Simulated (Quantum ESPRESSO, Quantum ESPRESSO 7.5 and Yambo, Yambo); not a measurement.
**Quasiparticle gap of MoSeS (2H monolayer (Janus)) in Yambo**

How does a plane-wave GW calculation on MoSeS (2H monolayer (Janus)) run from the first input to the gap?

Main program and level: Quantum ESPRESSO 7.5 and Yambo 5.3.0; PBE and many-body steps on it, plane waves.

**What was measured.**

- Gap 1.755 eV: optical gap, A-exciton transition energy from PL; photoluminescence; 77 K; monolayer (exfoliated MoSe2 monolayer thermally sulfurized at 800 C) on SiO2/Si (“Lifetime of Excitons in Janus Monolayer MoSSe Prepared from Exfoliated MoSe2”, 2021, arxiv:2112.11211).

Most raw output is cut from this account.

## Step 1: The starting structure

The cell holds 3 atoms: 1 Mo, 1 S and 1 Se. Cell: a = 3.572 Å, b = 3.572 Å, c = 16.000 Å, α = 90.0°, β = 90.0°, γ = 120.0°. It derives from  ([{'formula': 'MoS2', 'spacegroup': 194, 'source': 'prototype of the bulk crystal'}, {'formula': 'MoSe2', 'spacegroup': 194, 'source': 'prototype of the bulk crystal'}]). Vacuum lies along c.

The start is a generated structure, not a measured one.

## Step 2: Relaxation

This step: Quantum ESPRESSO 7.5; DFT, PBE, plane waves, norm-conserving pseudopotentials.

Gaps follow bond lengths, so the structure is brought to rest first.

Contents of pw.in:

```
&control
  calculation = 'vc-relax'
  prefix = 'x'
  outdir = 'o'
  pseudo_dir = 'pseudo'
  forc_conv_thr = 4e-4
  nstep = 60
/
&system
  ibrav = 0
  nat = 3
  ntyp = 3
  ecutwfc = 98.89999999999999
  nbnd = 23
  force_symmorphic = .true.
  occupations = 'smearing'
  smearing = 'fd'
  degauss = 0.002
/
&electrons
  conv_thr = 1e-9
  electron_maxstep = 80
  mixing_beta = 0.5
/
&ions
/
&cell
  press_conv_thr = 0.3
  cell_dofree = '2Dxy'
/
ATOMIC_SPECIES
  Mo 95.95 Mo.upf
  S 32.06 S.upf
  Se 78.971 Se.upf
CELL_PARAMETERS angstrom
  3.5719365950 -0.0000000000 0.0000000000
  -1.7859682975 3.0933878320 0.0000000000
  0.0000000000 0.0000000000 16.0000000000
ATOMIC_POSITIONS crystal
  Mo 0.3333333333 0.6666666667 0.5000000000
  S 0.6666666667 0.3333333333 0.6089862544
  Se 0.6666666667 0.3333333333 0.3910137456
K_POINTS automatic
  9 9 1 0 0 0
```

Launch:

```console
OMP_NUM_THREADS=1 mpirun -n 8 pw.x -nk 8 -in pw.in > pw.out
```

The job ended after 3 min (8 MPI ranks of Arm Neoverse V2, shared host; peak memory 1.4 GiB; 24 min of CPU time).

Step by step:

```
step  energy less that of the first step (eV)  largest force (eV/Å)  volume (Å³)
   1                                   0.0000                3.1555       176.79
   2                                  -0.4965                2.4412       172.14
   3                                  -0.9426                1.3248       166.36
   4                                  -1.2464                0.9713       156.46
   5                                  -1.2815                0.6771       154.93
   6                                  -1.3083                0.5098       153.25
   7                                  -1.3390                0.4607       150.76
   8                                  -1.3615                0.2697       147.06
   9                                  -1.3633                0.1359       146.53
  10                                  -1.3637                0.0212       146.49
  11                                  -1.3637                0.0017       146.55
  12                                  -1.3632                0.0016       146.55
```

```csv
cell as run,before,after,change
a (Å),3.572,3.252,-9.0 %
b (Å),3.572,3.252,-9.0 %
```

The atoms that moved most (Å, along periodic axes as changes of fractional coordinates times the final cell, across vacuum about the mean position):

| atom | dx | dy | dz | length |
| --- | --- | --- | --- | --- |
| S2 | 0.000 | 0.000 | -0.157 | 0.157 |
| Se3 | 0.000 | 0.000 | 0.098 | 0.098 |
| Mo1 | 0.000 | 0.000 | 0.059 | 0.059 |

Final coordinates:

```xyz
3
Lattice="3.2521 0.0000 0.0000 -1.6260 2.8164 0.0000 0.0000 0.0000 16.0000" Properties=species:S:1:pos:R:3
Mo    0.0000    1.8776    8.0591
S     1.6260    0.9388    9.5870
Se    1.6260    0.9388    6.3539
```

## Step 3: Ground state

The ground-state density comes first.

This step: DFT, PBE with spin-orbit coupling, plane waves, norm-conserving pseudopotentials.

Contents of pw.in:

```
&control
  calculation = 'scf'
  prefix = 'x'
  outdir = 'o'
  pseudo_dir = 'pseudo'
  tprnfor = .true.
  tstress = .true.
/
&system
  ibrav = 0
  nat = 3
  ntyp = 3
  ecutwfc = 104.0
  nbnd = 54
  force_symmorphic = .true.
  noncolin = .true.
  lspinorb = .true.
/
&electrons
  conv_thr = 1e-10
  electron_maxstep = 80
  mixing_beta = 0.5
/
ATOMIC_SPECIES
  Mo 95.95 Mo.upf
  S 32.06 S.upf
  Se 78.971 Se.upf
CELL_PARAMETERS angstrom
  3.2520935078 0.0000000001 0.0000000000
  -1.6260467539 2.8163955932 0.0000000000
  0.0000000000 0.0000000000 16.0000000000
ATOMIC_POSITIONS crystal
  Mo 0.3333333333 0.6666666667 0.5036921170
  S 0.6666666667 0.3333333333 0.5991880264
  Se 0.6666666667 0.3333333333 0.3971198566
K_POINTS automatic
  12 12 1 0 0 0
```

Elapsed: 2 min, on 8 MPI ranks; peak memory 3.6 GiB; 16 min of CPU time.

Numbers from this step:

```
total energy               : -11418.2350 eV
gap                        : 1.472 eV
k of the valence top       : 0.3333, 0.3333, 0
k of the conduction bottom : 0.3333, 0.3333, 0
least direct gap           : 1.472 eV
pressure                   : 0.07000 GPa
```

The gap is direct, at (0.333, 0.333, 0.000).

With these pseudopotential files and this cutoff the stress is not reliable, so the pressure is no result.

## Step 4: Bands along the symmetry lines

Levels along a band path, at the cheap level, show where the edges lie and whether the meshes to come will hold them.

Contents of pw.in:

```
&control
  calculation = 'bands'
  prefix = 'x'
  outdir = 'o'
  pseudo_dir = 'pseudo'
/
&system
  ibrav = 0
  nat = 3
  ntyp = 3
  ecutwfc = 104.0
  nbnd = 56
  force_symmorphic = .true.
  noncolin = .true.
  lspinorb = .true.
/
&electrons
  conv_thr = 1e-9
  electron_maxstep = 80
  diago_full_acc = .true.
  diago_thr_init = 5e-6
/
ATOMIC_SPECIES
  Mo 95.95 Mo.upf
  S 32.06 S.upf
  Se 78.971 Se.upf
CELL_PARAMETERS angstrom
  3.2520935078 0.0000000001 0.0000000000
  -1.6260467539 2.8163955932 0.0000000000
  0.0000000000 0.0000000000 16.0000000000
ATOMIC_POSITIONS crystal
  Mo 0.3333333333 0.6666666667 0.5036921170
  S 0.6666666667 0.3333333333 0.5991880264
  Se 0.6666666667 0.3333333333 0.3971198566
K_POINTS crystal
  25
  0.00000000 0.00000000 0.00000000 1
  0.06250000 0.00000000 0.00000000 1
  0.12500000 0.00000000 0.00000000 1
  0.18750000 0.00000000 0.00000000 1
  0.25000000 0.00000000 0.00000000 1
  0.31250000 0.00000000 0.00000000 1
  0.37500000 0.00000000 0.00000000 1
  0.43750000 0.00000000 0.00000000 1
  0.50000000 0.00000000 0.00000000 1
  0.47916667 0.04166667 0.00000000 1
  0.45833333 0.08333333 0.00000000 1
  0.43750000 0.12500000 0.00000000 1
  0.41666666 0.16666666 0.00000000 1
  0.39583333 0.20833333 0.00000000 1
  0.37500000 0.25000000 0.00000000 1
  0.35416666 0.29166666 0.00000000 1
  0.33333333 0.33333333 0.00000000 1
  0.29166666 0.29166666 0.00000000 1
  0.25000000 0.25000000 0.00000000 1
  0.20833333 0.20833333 0.00000000 1
  0.16666666 0.16666666 0.00000000 1
  0.12500000 0.12500000 0.00000000 1
  0.08333333 0.08333333 0.00000000 1
  0.04166667 0.04166667 0.00000000 1
  0.00000000 0.00000000 0.00000000 1
```

Wall time 37 s (8 MPI ranks); peak memory 2.4 GiB.

Numbers from this step:

```
gap                        : 1.472 eV
k of the valence top       : 0.3333, 0.3333, 0
k of the conduction bottom : 0.3333, 0.3333, 0
least direct gap           : 1.472 eV
```

The gap is 1.472 eV, as in the run before at this level.

The electronic bands at the labelled points (eV, zero at the top of the highest filled band):

```csv
point,band 41,band 42,band 43,band 44,band 45,band 46,band 47,band 48
Γ,-1.21,-1.21,-0.07,-0.07,2.66,2.66,2.76,2.76
halfway,-1.41,-1.41,-0.72,-0.71,1.84,1.87,2.24,2.25
M,-0.85,-0.85,-0.68,-0.68,1.98,1.98,2.42,2.42
halfway,-1.94,-1.93,-0.39,-0.26,1.86,1.90,2.63,2.76
K,-2.18,-2.16,-0.17,0.00,1.47,1.49,2.75,2.77
halfway,-1.29,-1.17,-0.70,-0.63,1.65,1.66,2.20,2.25
Γ,-1.21,-1.21,-0.07,-0.07,2.66,2.66,2.76,2.76
```

## Step 5: Empty states on the mesh, 9×9×1 mesh, 102 bands

The sums over transitions need many empty states on a uniform mesh; this step solves for them.

Contents of pw.in:

```
&control
  calculation = 'nscf'
  prefix = 'x'
  outdir = 'o'
  pseudo_dir = 'pseudo'
/
&system
  ibrav = 0
  nat = 3
  ntyp = 3
  ecutwfc = 104.0
  nbnd = 102
  force_symmorphic = .true.
  noncolin = .true.
  lspinorb = .true.
/
&electrons
  conv_thr = 1e-9
  electron_maxstep = 80
  diago_full_acc = .true.
  diago_thr_init = 5e-6
/
ATOMIC_SPECIES
  Mo 95.95 Mo.upf
  S 32.06 S.upf
  Se 78.971 Se.upf
CELL_PARAMETERS angstrom
  3.2520935078 0.0000000001 0.0000000000
  -1.6260467539 2.8163955932 0.0000000000
  0.0000000000 0.0000000000 16.0000000000
ATOMIC_POSITIONS crystal
  Mo 0.3333333333 0.6666666667 0.5036921170
  S 0.6666666667 0.3333333333 0.5991880264
  Se 0.6666666667 0.3333333333 0.3971198566
K_POINTS automatic
  9 9 1 0 0 0
```

Launch:

```console
OMP_NUM_THREADS=1 mpirun -n 8 pw.x -nk 4 -in pw.in > pw.out
```

Elapsed: 46 s, on 8 MPI ranks; peak memory 1.9 GiB; 6.1 min of CPU time.

This step gave:

```
gap                                                           : 1.472 eV
k of the valence top                                          : 0.3333, 0.3333, 0
k of the conduction bottom                                    : 0.3333, 0.3333, 0
least direct gap                                              : 1.472 eV
k points computed                                             : 12
lowest point of the top converged band, above the valence top : 17.58 eV
```

On this mesh the gap is 1.472 eV.

## Step 6: Conversion and set-up

This step: Yambo 5.3.0; conversion and set-up on PBE with spin-orbit coupling, plane waves, norm-conserving pseudopotentials.

The states are converted to the many-body program's format and the q mesh is built.

Launch:

```console
(cd o/x.save; p2y > p2y.log; mv SAVE ../..); yambo > setup.log
```

## Step 7: Screening and self-energy, 9×9×1 mesh, 102 bands, screening to 68 eV

G0W0 replaces the xc potential by the self-energy, built once from these orbitals. Only a window of levels is corrected, while the sums run over the empty bands that the input names.

This step: G0W0 on PBE with spin-orbit coupling, plane waves, norm-conserving pseudopotentials.

Contents of gw1.in:

```
HF_and_locXC
gw0
dyson
ppa
em1d
rim_cut
rim_w
RandQpts= 3000000
RandGvec= 100 RL
CUTGeo= "slab z"
RandGvecW= 9 RL
EXXRLvcs= 104 Ry
VXCRLvcs= 416 Ry
Chimod= "HARTREE"
% BndsRnXp
 1 | 102 |
%
NGsBlkXp= 5 Ry
% LongDrXp
 1 | 1 | 0 |
%
% GbndRnge
 1 | 102 |
%
DysSolver= "n"
ExtendOut
PPAPntXp= 27.21138 eV
% QPkrange
 12 | 12 | 41 | 48 |
 1 | 1 | 41 | 48 |
%
```

Launch:

```console
OMP_NUM_THREADS=4 mpirun -n 2 yambo -F gw1.in -J gw1 -C gw1 > gw1.log
```

Numbers from this step:

```
G0W0 gap on the points computed              : 2.332 eV
starting gap on the mesh                     : 1.472 eV
k of the valence top                         : 0.3333, 0.3333, 0
k of the conduction bottom                   : 0.3333, 0.3333, 0
least direct G0W0 gap on the computed points : 2.332 eV
Z at the valence top                         : 0.7485
Z at the conduction bottom                   : 0.7432
```

The gap on the mesh goes from 1.47 eV to 2.33 eV, a correction of +0.86 eV.

Limits: finite bands, cutoff and mesh. v1 is the top filled band, c1 the lowest empty one. The levels before and after the correction (eV, zero at the valence-band top of each column):

|  | conduction bottom | valence top |
| --- | --- | --- |
| Kohn-Sham | 1.47 | 0.00 |
| G0W0 | 2.33 | 0.00 |

```
                        level  energy (eV)
Kohn-Sham  (0.333 0.333 0) v4       -2.182
Kohn-Sham  (0.333 0.333 0) v3       -2.160
Kohn-Sham  (0.333 0.333 0) v2       -0.169
Kohn-Sham  (0.333 0.333 0) v1        0.000
Kohn-Sham  (0.333 0.333 0) c1        1.472
Kohn-Sham  (0.333 0.333 0) c2        1.485
Kohn-Sham  (0.333 0.333 0) c3        2.754
Kohn-Sham  (0.333 0.333 0) c4        2.767
     G0W0  (0.333 0.333 0) v4       -2.663
     G0W0  (0.333 0.333 0) v3       -2.642
     G0W0  (0.333 0.333 0) v2       -0.174
     G0W0  (0.333 0.333 0) v1        0.000
     G0W0  (0.333 0.333 0) c1        2.332
     G0W0  (0.333 0.333 0) c2        2.349
     G0W0  (0.333 0.333 0) c3        3.519
     G0W0  (0.333 0.333 0) c4        3.542
```

## Step 8: Where the time went

Times are wall times on the hardware named with each run, good to a factor of about two.

```csv
step,time,memory (GiB)
relaxation,3 min,1.4
ground state,2 min,3.6
bands along the symmetry lines,37 s,2.4
empty states on the mesh,46 s,1.9
```

## Step 9: Summary of results

```json
{"PBE gap": "1.47 eV, direct", "G0W0 gap on the mesh": "2.33 eV", "GW settings": "9×9×1 mesh, 102 bands, screening to 68 eV, Godby-Needs plasmon pole", "known limits": "not at the basis limit"}
```

G0W0 moves the gap on the mesh from 1.47 eV to 2.33 eV (+0.86 eV), with Z of 0.75 and 0.74 at the edges. Only 2 of the mesh's irreducible points were corrected, so a valley elsewhere could overtake. The dearest step here is «screening and self-energy». Against experiment, by G0W0@PBE: the direct gap of 2.33 eV lies +0.58 eV from the measured 1.755 eV (exciton, 77 K, on SiO2/Si, 2021). An exciton line or allowed optical edge lies below the quasiparticle gap by the binding energy; a forbidden edge can push the onset above it. The computed sheet is free-standing; a substrate or cover screens it further and lowers both gap and binding, while the exciton line moves little. The calculation has static nuclei and no excitons; a measured gap holds zero-point and thermal motion, which mostly lowers it. Bands and cutoff are finite, so the gap is not at the basis limit. The miss can reach some tenths of an eV and take either sign; the mesh is an error of its own. In the G0W0 run levels were corrected at 2 k points alone, so a gap called «on the mesh» is the least over those, and an edge elsewhere would be missed.

[Paths, hosts, dates, memory and timing lines, banners, echoed tables and standing remarks are left out of the program output.]

[Logs are printed without paths, hosts, clocks, repeated set-up lines and the standing remarks that a program may print on its own settings, such as how far it seeks lower states.]

[Runs of the session that timed out or met a known fault of the program may be left out.]

[Hosts, paths, dates, database ids (printed as entryN), source tags and the programs' standing remarks are cut or masked in the printed files.]
